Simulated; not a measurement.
**Charge state +1 of Hf_B in BP (F-43m)**

One charge state (+1) of a substitutional impurity in BP (F-43m), run in a cell of 54 host atoms with 1 B taken out and 1 Hf put in.

Method: plane-wave PAW DFT, r2SCAN; relaxation and single points of a defect supercell at fixed charge in a uniform background.

## Step 1: Starting point

The cell holds 54 atoms: 26 B, 27 P and 1 Hf. Cell: a = 9.623 Å, b = 9.623 Å, c = 9.623 Å, α = 60.0°, β = 60.0°, γ = 60.0°. It derives from BP (space group F-43m). Nearest the centre at fractional (0.667, 0.333, 0.667): Hf47 at 0.00 Å, P22 at 1.96 Å, P40 at 1.96 Å, P24 at 1.96 Å, P28 at 1.96 Å, B41 at 3.21 Å, B35 at 3.21 Å, B29 at 3.21 Å. The cell carries charge +1.

As a file:

```xyz
54
Lattice="0.0000 6.8046 6.8046 6.8046 0.0000 6.8046 6.8046 6.8046 0.0000" Properties=species:S:1:pos:R:3 pbc="T T T"
B     0.0000    0.0000    0.0000
P     3.4023    3.4023    3.4023
B     2.2682    2.2682    0.0000
P     5.6705    5.6705    3.4023
B     4.5364    4.5364    0.0000
P     7.9386    7.9386    3.4023
B     2.2682    0.0000    2.2682
P     5.6705    3.4023    5.6705
B     4.5364    2.2682    2.2682
P     7.9386    5.6705    5.6705
B     6.8046    4.5364    2.2682
P    10.2068    7.9386    5.6705
B     4.5364    0.0000    4.5364
P     7.9386    3.4023    7.9386
B     6.8046    2.2682    4.5364
P    10.2068    5.6705    7.9386
B     9.0727    4.5364    4.5364
P    12.4750    7.9386    7.9386
B     0.0000    2.2682    2.2682
P     3.4023    5.6705    5.6705
B     2.2682    4.5364    2.2682
P     5.6705    7.9386    5.6705
B     4.5364    6.8046    2.2682
P     7.9386   10.2068    5.6705
B     2.2682    2.2682    4.5364
P     5.6705    5.6705    7.9386
B     4.5364    4.5364    4.5364
P     7.9386    7.9386    7.9386
B     6.8046    6.8046    4.5364
P    10.2068   10.2068    7.9386
B     4.5364    2.2682    6.8046
P     7.9386    5.6705   10.2068
B     6.8046    4.5364    6.8046
P    10.2068    7.9386   10.2068
B     9.0727    6.8046    6.8046
P    12.4750   10.2068   10.2068
B     0.0000    4.5364    4.5364
P     3.4023    7.9386    7.9386
B     2.2682    6.8046    4.5364
P     5.6705   10.2068    7.9386
B     4.5364    9.0727    4.5364
P     7.9386   12.4750    7.9386
B     2.2682    4.5364    6.8046
P     5.6705    7.9386   10.2068
B     4.5364    6.8046    6.8046
P     7.9386   10.2068   10.2068
Hf    6.8046    9.0727    6.8046
P    10.2068   12.4750   10.2068
B     4.5364    4.5364    9.0727
P     7.9386    7.9386   12.4750
B     6.8046    6.8046    9.0727
P    10.2068   10.2068   12.4750
B     9.0727    9.0727    9.0727
P    12.4750   12.4750   12.4750
```

Known beforehand: the electronic dielectric constant, 9.31, and the static one, 9.42, computed on the host (DFPT, PBEsol, on the r2SCAN cell), and a cell off the functional's own equilibrium shifts the ionic part.

The cell's shortest repeat is 9.6 Å.

## Step 2: Relaxing the atoms, r2SCAN

Each atom starts 0.05 Å or so off its site in a random direction: a symmetric start keeps its symmetry, and would miss off-centre moves and Jahn–Teller distortions. Forces are taken on a 2×2×2 shifted mesh. The cell holds 1 electron fewer than the neutral one, with a uniform background that keeps it neutral on the whole.

qp1.relax/input.yaml

```yaml
crystal:
  lattice:
    - [0.0, 2.26818541, 2.26818541]
    - [2.26818541, 0.0, 2.26818541]
    - [2.26818541, 2.26818541, 0.0]
  atoms:
    - { symbol: B, position: [0.0, 0.0, 0.0] }
    - { symbol: P, position: [0.75, 0.75, 0.75] }
  supercell: [3, 3, 3]
  defects: [{ substitution: { at: 46, symbol: Hf } }]
total_charge: 1
basis:
  ecutwfc: 500
  xc_grid: 2
hamiltonian:
  xc: r2scan
  pseudopotentials: { kind: paw, paw: { folder: soft_1 } }
kpoints:
  mp_grid: { grid: [2, 2, 2], shift: [0.5, 0.5, 0.5] }
scf:
  occupations: { method: fixed }
  max_iter: 60
output:
  forces: true
  charged_corrections: { epsilon: 9.31, static_epsilon: 9.42 }
relax:
  f_tol: 0.02
  max_steps: 80
  random_displacement: { amplitude: 0.05, seed: 833 }
checkpoint:
  write: "../qp1.relax.run"
  compress: false
  write_wavefunctions: true
  write_every: 100000
```

On the command line:

```sh
> dft run input.yaml --threads 4 --pin off --max-ram 7536MiB --backend cpu --events-out ev --progress --plain --runs-dir out
```

Numbers of over 12 decimals in the logs are rounded to 6 here.

Output:

```text
[... repeated set-up lines and file paths are left out, and long positions are rounded to six places ...]
Engine: dft, aarch64-unknown-linux-gnu
Pseudopotentials: kind: paw
Pseudopotential: B, paw, valence charge 3, recommended cutoff 500 eV (meta_gga), soft_1/B.paw
Pseudopotential: P, paw, valence charge 5, recommended cutoff 500 eV (meta_gga), soft_1/P.paw
Pseudopotential: Hf, paw, valence charge 26, recommended cutoff 500 eV (meta_gga), soft_1/Hf.paw
Functional definition: r2SCAN
  parameter k0 = 0.174
  parameter k1 = 0.065
  parameter a1 = 4.9479
  exchange = r2scan_x(k0 = k0, k1 = k1, a1 = a1)
  correlation = r2scan_c
Crystal: 54 atoms, lattice volume = 630.129 Å³
Basis set: ecut = 500 eV, 16049 PW (Γ), exchange–correlation on 144×144×144 points (8 copies of the dense FFT grid, shifted against one another)
Bands: 173, of which v1, the nominal top of the filled ones, is band 119 counted from 1 (118 counted from 0)
Symmetry: 1 space group operations
k-points: 4 of 8 (time reversal used)
Non-local potential: B, projectors of the file, l = 0: 2, l = 1: 2, l = 2: 1
Non-local potential: P, projectors of the file, l = 0: 2, l = 1: 2, l = 2: 1
Non-local potential: Hf, projectors of the file, l = 0: 3, l = 1: 2, l = 2: 2, l = 3: 3
PAW form: soft (Blöchl's): semilocal exchange-correlation on the pseudo side does not see the compensation charge
PAW frozen core: B, regenerated for the run's functional (the file was generated under x = pbe(κ = 0.804, μ = 0.219515), c = pbe(β = 0.066725))
PAW frozen core: P, regenerated for the run's functional (the file was generated under x = pbe(κ = 0.804, μ = 0.219515), c = pbe(β = 0.066725))
PAW frozen core: Hf, regenerated for the run's functional (the file was generated under x = pbe(κ = 0.804, μ = 0.219515), c = pbe(β = 0.066725))
PAW one-centre angular grid: B, 302 points (default); XC on 223 of its mesh's 2233 points in the sphere
PAW one-centre angular grid: P, 302 points (default); XC on 160 Gauss nodes
PAW one-centre angular grid: Hf, 974 points (default); XC on 224 Gauss nodes
Initial density: superposition of atomic densities (chi_scale 0.1, normalization cell, long waves kept (reshape's long-wave potential 0.21 eV rms))
Initial wavefunctions: pseudopotential atomic-orbital guess
Functional: x = r2scan, c = r2scan; τ floored in thin density (d = 2e-4 eV/Å³)
SCF iter   1: F=—  HF=-40362.594350 eV  |F-HF|=—  |Δ(HF+E_count)|=         —  Δρ=1.14e-1  dr2=2.45e2  dr2_τ=1.36e1  ethr=3.10e-3  ⟨swp⟩=5.0  Hψ=2718  notcnv=0  defer=208
preconditioner: auto → Resta (q_TF=auto, 2.320 Å⁻¹)  ε∞=4.6  [insulator: Δε(μ)=0.012 eV  Ē_g=11.454 eV  n_scr=136 (ndim 8)  ℏωp=21.7 eV  f_vac=0.000  ε∞_Penn≈4.6]
SCF iter   2: F=—  HF=-40325.814571 eV  |F-HF|=—  |Δ(HF+E_count)|=    3.68e1  Δρ=5.27e-2  dr2=2.34e1  dr2_τ=7.91e0  ethr=3.10e-3  ⟨swp⟩=5.8  Hψ=1567  notcnv=0  defer=208
SCF iter   3: F=—  HF=-40322.349133 eV  |F-HF|=—  |Δ(HF+E_count)|=    3.47e0  Δρ=3.14e-2  dr2=5.73e0  dr2_τ=1.58e-1  ethr=3.10e-3  ⟨swp⟩=3.0  Hψ=1666  notcnv=0  defer=208
SCF iter   4: F=—  HF=-40321.482163 eV  |F-HF|=—  |Δ(HF+E_count)|=   8.67e-1  Δρ=1.54e-2  dr2=1.41e0  dr2_τ=4.79e-2  ethr=2.41e-3  ⟨swp⟩=2.0  Hψ=1208  notcnv=0  defer=208
SCF iter   5: F=—  HF=-40321.383879 eV  |F-HF|=—  |Δ(HF+E_count)|=   9.83e-2  Δρ=3.78e-3  dr2=1.02e-1  dr2_τ=4.08e-3  ethr=5.93e-4  ⟨swp⟩=2.0  Hψ=856  notcnv=0  defer=208
SCF iter   6: F=—  HF=-40321.391721 eV  |F-HF|=—  |Δ(HF+E_count)|=   7.84e-3  Δρ=8.31e-4  dr2=4.28e-3  dr2_τ=1.92e-4  ethr=4.29e-5  ⟨swp⟩=3.0  Hψ=980  notcnv=0  defer=208
SCF iter   7: F=—  HF=-40321.392995 eV  |F-HF|=—  |Δ(HF+E_count)|=   1.27e-3  Δρ=2.23e-4  dr2=3.05e-4  dr2_τ=1.78e-5  ethr=1.80e-6  ⟨swp⟩=2.0  Hψ=1176  notcnv=0  defer=208
SCF iter   8: F=—  HF=-40321.393092 eV  |F-HF|=—  |Δ(HF+E_count)|=   9.70e-5  Δρ=4.08e-5  dr2=1.62e-5  dr2_τ=2.02e-6  ethr=1.28e-7  ⟨swp⟩=2.0  Hψ=848  notcnv=0  defer=208
SCF iter   9: F=-40321.393091 eV  HF=-40321.393091 eV  |F-HF|=7.62e-7  |Δ(HF+E_count)|=   6.24e-7  Δρ=9.61e-6  dr2=8.48e-7  dr2_τ=4.20e-8  ethr=4.20e-9  ⟨swp⟩=5.0  Hψ=2233  notcnv=0
SCF 1 converged in 9 iterations: F = -40321.393091 eV  dr2 = 8.48e-7
  greatest PAW one-centre occupation: 0.997 electrons in one spin orbital (limit 2), on the Hf atom at site 46 (counted from 0), in its partial waves of l = 0
relax step   1: F+E_penalty+E_count = -40321.39309069 eV  Δ(F+E_penalty+E_count) = +0.000e0 eV  max|allowed force component| = 1.006e1 eV/Å  Δτ_max = 0.0000 Å  (9 SCF iters, dr2 threshold 1.00e-5 eV, accepted)
[... the SCF cycles and remarks between the steps are left out from here to the last step ...]
relax step   2: F+E_penalty+E_count = -40329.65413576 eV  Δ(F+E_penalty+E_count) = -8.261e0 eV  max|allowed force component| = 4.285e0 eV/Å  Δτ_max = 0.1912 Å  (6 SCF iters, dr2 threshold 1.00e-4 eV, accepted)
relax step   3: F+E_penalty+E_count = -40332.68295333 eV  Δ(F+E_penalty+E_count) = -3.029e0 eV  max|allowed force component| = 7.407e-1 eV/Å  Δτ_max = 0.1631 Å  (7 SCF iters, dr2 threshold 1.00e-4 eV, accepted)
relax step   4: F+E_penalty+E_count = -40332.79747443 eV  Δ(F+E_penalty+E_count) = -1.145e-1 eV  max|allowed force component| = 1.125e-1 eV/Å  Δτ_max = 0.0727 Å  (6 SCF iters, dr2 threshold 3.43e-5 eV, accepted)
relax step   5: F+E_penalty+E_count = -40332.79986484 eV  Δ(F+E_penalty+E_count) = -2.390e-3 eV  max|allowed force component| = 5.029e-2 eV/Å  Δτ_max = 0.0084 Å  (6 SCF iters, dr2 threshold 7.91e-7 eV, accepted)
relax step   6: F+E_penalty+E_count = -40332.80113239 eV  Δ(F+E_penalty+E_count) = -1.268e-3 eV  max|allowed force component| = 3.217e-2 eV/Å  Δτ_max = 0.0154 Å  (7 SCF iters, accepted)
relax step   7: F+E_penalty+E_count = -40332.80231053 eV  Δ(F+E_penalty+E_count) = -1.178e-3 eV  max|allowed force component| = 2.318e-2 eV/Å  Δτ_max = 0.0307 Å  (7 SCF iters, accepted)
SCF iter   1: F=—  HF=-40332.801026 eV  |F-HF|=—  |Δ(HF+E_count)|=         —  Δρ=7.19e-4  dr2=2.42e-3  dr2_τ=5.94e-3  ethr=1.16e-5  ⟨swp⟩=6.0  Hψ=1533  notcnv=0  defer=208
SCF iter   2: F=—  HF=-40332.802668 eV  |F-HF|=—  |Δ(HF+E_count)|=   1.64e-3  Δρ=2.69e-4  dr2=2.36e-4  dr2_τ=1.66e-5  ethr=1.02e-6  ⟨swp⟩=2.0  Hψ=1208  notcnv=0  defer=208
SCF iter   3: F=—  HF=-40332.802680 eV  |F-HF|=—  |Δ(HF+E_count)|=   1.17e-5  Δρ=9.07e-5  dr2=1.85e-5  dr2_τ=1.09e-6  ethr=9.93e-8  ⟨swp⟩=2.0  Hψ=980  notcnv=0  defer=208
SCF iter   4: F=—  HF=-40332.802470 eV  |F-HF|=—  |Δ(HF+E_count)|=   2.10e-4  Δρ=3.41e-5  dr2=1.23e-5  dr2_τ=1.53e-6  ethr=7.75e-9  ⟨swp⟩=3.0  Hψ=990  notcnv=0  defer=207
SCF iter   5: F=—  HF=-40332.802464 eV  |F-HF|=—  |Δ(HF+E_count)|=   6.33e-6  Δρ=6.81e-6  dr2=1.92e-7  dr2_τ=4.45e-8  ethr=5.16e-9  ⟨swp⟩=3.0  Hψ=979  notcnv=0  defer=207
SCF iter   6: F=-40332.802464 eV  HF=-40332.802464 eV  |F-HF|=4.22e-8  |Δ(HF+E_count)|=   4.23e-8  Δρ=4.08e-6  dr2=5.50e-8  dr2_τ=4.77e-9  ethr=4.20e-11  ⟨swp⟩=6.0  Hψ=2321  notcnv=0
SCF 8 converged in 6 iterations: F = -40332.802464 eV  dr2 = 5.50e-8
relax step   8: F+E_penalty+E_count = -40332.80246362 eV  Δ(F+E_penalty+E_count) = -1.531e-4 eV  max|allowed force component| = 9.340e-3 eV/Å  Δτ_max = 0.0084 Å  (6 SCF iters, accepted)
NSCF: frozen V_eff on 4 k-points
the band table was solved once a step of the walk had ended and its energy, with any forces and stress, was formed, with the checks that follow a solve (3922 applications of the Hamiltonian). They found nothing against the state; [...]
iter 1 solved again at ethr=2.31e-11 eV; its pass at ethr=3.10e-3 eV (dr2=5.50e-8 eV) is discarded
SCF iter   1: F=—  HF=-40332.802464 eV  |F-HF|=—  |Δ(HF+E_count)|=         —  Δρ=4.08e-6  dr2=5.50e-8  dr2_τ=4.77e-9  ethr=2.31e-11  ⟨swp⟩=1.0  Hψ=1920  notcnv=0
SCF iter   2: F=-40332.802464 eV  HF=-40332.802464 eV  |F-HF|=1.62e-8  |Δ(HF+E_count)|=   3.57e-8  Δρ=2.71e-6  dr2=2.22e-8  dr2_τ=1.54e-9  ethr=2.31e-11  ⟨swp⟩=5.0  Hψ=2039  notcnv=0
SCF 9 converged in 2 iterations: F = -40332.802464 eV  dr2 = 2.22e-8
NSCF: frozen V_eff on 4 k-points
the band table was solved once a step of the walk had ended and its energy, with any forces and stress, was formed, with the checks that follow a solve (2549 applications of the Hamiltonian). They found nothing against the state; [...]
SCF converged after 2 iterations
Free energy (F): -40332.802464 eV
Harris-Foulkes:  -40332.802464 eV  (|F-HF|=1.62e-8)
Internal energy: -40332.802464 eV  (E = F + TS)
E sigma→0 (E₀):  -40332.802464 eV
Fermi energy:    9.551407 eV
--- Per-component energies (eV) ---
  E_band       = 385.790484
  E_kinetic    = 3642.548495
  E_local      = -11474.314941  (includes V_loc(G=0)·N_el)
  E_nonlocal   = 1099.058795
  E_hartree    = 5250.226300
  E_xc         = -2963.675649
  E_vxc        = -3186.219250  (∫ρ·V_xc dr)
  E_paw        = -25075.199199  (= ΣΔE_a)
  E_vpaw       = -341.450002  (= ΣTr[D̂ρ^β])
  E_aug_tail   = 0.000095  (compensation charges beyond the density's cutoff)
  E_vtau       = 145.714046  (kinetic-family band-sum trace: ∫τ·v_τ [+ j·A + Jᵃ·Aᵃ] dr)
  E_ewald      = -10808.835676
  E_core_change = -2.610684  (= ΣΔE_core)
  E_smearing   = -0.000000  (= −TS)
  E_closure    = 0.000000  (closes the sum)
  E_deformation_potential = 16.936613  (in the stress; not in F)
  Σ components = -40332.802464   (vs F -40332.802464, Δ=0.00e0)
--- Forces (eV/Å), atoms counted from 1 ---
  atom   1  B      0.00148914    -0.00677285     0.00099615
  atom   2  P     -0.00246392    -0.00307663     0.00379023
  [... 19 atoms left out ...]
  atom  22  P     -0.00534088    -0.00461620    -0.00194519
  [... 1 atom left out ...]
  atom  24  P      0.00150861     0.00529291    -0.00324061
  atom  25  B     -0.00247159    -0.00196516     0.00136077
  [... 2 atoms left out ...]
  atom  28  P      0.00091633    -0.00516538     0.00559714
  atom  29  B      0.00046290    -0.00118988    -0.00178787
  [... 5 atoms left out ...]
  atom  35  B     -0.00172050     0.00151818    -0.00159352
  [... 4 atoms left out ...]
  atom  40  P     -0.00794253     0.00203930     0.00411163
  atom  41  B      0.00140638     0.00003664     0.00103923
  [... 3 atoms left out ...]
  atom  45  B      0.00161701     0.00220566     0.00040253
  [... 1 atom left out ...]
  atom  47  Hf     0.00934664     0.00131759    -0.00338934
  [... 7 atoms left out ...]
  max |Σ_I F_I| component: 1.79e-3 eV/Å
--- Charged-cell corrections in eV (Makov–Payne, q = +1.000 e, ε = 9.420) ---
  F (periodic)     = -40332.802464  (uncorrected; the corrections below are reported, never added to it)
  E_corr1          = +0.257494  (monopole, q²α_M/2εL)
  F Makov-Payne    = -40332.544969  (F + E_corr1; no measured alignment; for a localised charge, not one spread in a band: unchecked)
  no potential alignment in this run, which stands beside a crystal: run the host's input off dft write-host-input, and read the two finished runs by dft place-levels (neither reads a slab, a wire or a sheet, whose cell leaves a vacuum)
--- Band table (eV) ---
  k-point 0: bands = ["-53.3764", "-21.6150", "-21.6127", "-21.5884", [... 165 left out ...] "16.1238", "16.3434", "16.3437", "16.7772"]
  k-point 1: bands = ["-53.3764", "-21.6150", "-21.6127", "-21.5884", [... 165 left out ...] "16.0769", "16.1341", "16.2170", "16.2271"]
  [... further k-points left out ...]
--- Relaxed structure (8 steps of the walk, 8 accepted, 0 SCFs on fresh bases) ---
  F+E_penalty+E_count = -40332.80246362 eV   max|allowed force component| = 9.340e-3 eV/Å
  atoms:
    - { symbol: B, position: [0.000565, -0.000774, 0.000871] }
    - { symbol: P, position: [0.249314, 0.250407, 0.249532] }
    [... 19 atoms left out ...]
    - { symbol: P, position: [0.564307, 0.230280, 0.564756] }
    [... 1 atom left out ...]
    - { symbol: P, position: [0.569396, 0.235457, 0.961163] }
    - { symbol: B, position: [0.327264, 0.334191, 0.004422] }
    [... 2 atoms left out ...]
    - { symbol: P, position: [0.569192, 0.627298, 0.569730] }
    - { symbol: B, position: [0.325476, 0.334381, 0.668777] }
    [... 5 atoms left out ...]
    - { symbol: B, position: [0.327168, 0.670087, 0.668597] }
    [... 4 atoms left out ...]
    - { symbol: P, position: [0.961945, 0.235018, 0.569487] }
    - { symbol: B, position: [0.668424, -0.008625, 0.668748] }
    [... 3 atoms left out ...]
    - { symbol: B, position: [0.668393, 0.334337, 0.325790] }
    [... 1 atom left out ...]
    - { symbol: Hf, position: [0.663833, 0.328992, 0.662697] }
    [... 7 atoms left out ...]
```

Run time: 6.6 min. Hardware: 4 threads of Arm Neoverse N1, shared host; peak memory 3.2 GiB.

The steps of the relaxation:

| step | energy less that of the first step (eV) | largest force component (eV/Å) |
| --- | --- | --- |
| 1 | 0.0000 | 10.0648 |
| 2 | -8.2610 | 4.2850 |
| 3 | -11.2899 | 0.7407 |
| 4 | -11.4044 | 0.1125 |
| 5 | -11.4068 | 0.0503 |
| 6 | -11.4080 | 0.0322 |
| 7 | -11.4092 | 0.0232 |
| 8 | -11.4094 | 0.0093 |

The atoms that moved most (Å, from the sites as typed, ahead of the random displacement, the mean shift of all atoms taken out):

| atom | dx | dy | dz | length |
| --- | --- | --- | --- | --- |
| P22 | -0.259 | -0.259 | -0.260 | 0.449 |
| P40 | -0.194 | 0.211 | 0.210 | 0.355 |
| P28 | 0.209 | -0.192 | 0.207 | 0.351 |
| P24 | 0.206 | 0.205 | -0.190 | 0.347 |
| Hf47 | -0.055 | -0.049 | -0.045 | 0.086 |
| B41 | -0.043 | 0.023 | -0.043 | 0.065 |
| B29 | 0.023 | -0.042 | -0.042 | 0.064 |
| B45 | -0.043 | -0.043 | 0.022 | 0.064 |

The largest force component ends at 0.0093 eV/Å, within the tolerance of 0.02 eV/Å. The energy fell by 11.41 eV, counted from the randomly displaced start.

Neighbours of Hf47 at the end:

| atom | distance (Å) |
| --- | --- |
| P22 | 2.327 |
| P40 | 2.344 |
| P28 | 2.346 |
| P24 | 2.347 |
| B45 | 3.195 |
| B41 | 3.199 |
| B29 | 3.202 |
| B9 | 3.252 |
| B51 | 3.254 |
| B5 | 3.255 |
| B37 | 3.260 |
| B35 | 3.262 |
| B25 | 3.265 |

[end of part 1 of 2]

[Logs are printed without paths, hosts, clocks, repeated set-up lines and the standing remarks that a program may print on its own settings, such as how far it seeks lower states.]

[Hosts, paths, dates, database ids (printed as entryN), source tags and the programs' standing remarks are cut or masked in the printed files.]

[A defect's name tells the site on which it was built; relaxed atoms can leave that site.]

[For some hosts the program warned that the k-mesh of the response run may be too coarse for force constants and the static dielectric constant; such warnings are not shown here.]
